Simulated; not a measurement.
BiBO4 (I-4):

```cif
data_structure
_symmetry_space_group_name_H-M 'I-4'
_symmetry_Int_Tables_number 82
_cell_length_a 4.9945
_cell_length_b 4.9945
_cell_length_c 7.0796
_cell_angle_alpha 90.000
_cell_angle_beta 90.000
_cell_angle_gamma 90.000
_cell_volume 176.60
loop_
_atom_site_label
_atom_site_type_symbol
_atom_site_symmetry_multiplicity
_atom_site_Wyckoff_symbol
_atom_site_fract_x
_atom_site_fract_y
_atom_site_fract_z
_atom_site_occupancy
Bi1 Bi 2 a 0.00000 0.00000 0.00000 1
O1 O 8 g 0.18572 0.67327 0.35713 1
B1 B 2 c 0.00000 0.50000 0.25000 1
```

**Question.** How large are the leading components of χ(2) far below the gap, by density functional theory with PBE, without spin-orbit coupling?

**Answer.** By program:

```csv
component,"unnamed code, PBE, with local fields (pm/V)"
xxz,147.2
xyz,170.5
yyz,147.2
```

Sizes are given without sign. The space group I-4 has no centre of inversion. A semilocal gap that is too small makes χ(2) too large.

Note: cells built here by substitution need not match a known phase.

Run times and hardware (PBE, BiBO4, 6 atoms, cutoff 420 eV), all on 2 threads of Intel Xeon 6975P-C (Granite Rapids), shared host:

| run | k-mesh | wall time |
| --- | --- | --- |
| cell relaxation | 7×7×7 | 44 s |
| SCF and bands | 6×6×6 | 5.1 s |
| dielectric response | 6×6×6 | 4.8 min |

[Logs are printed without paths, hosts, clocks, repeated set-up lines and the standing remarks that a program may print on its own settings, such as how far it seeks lower states.]
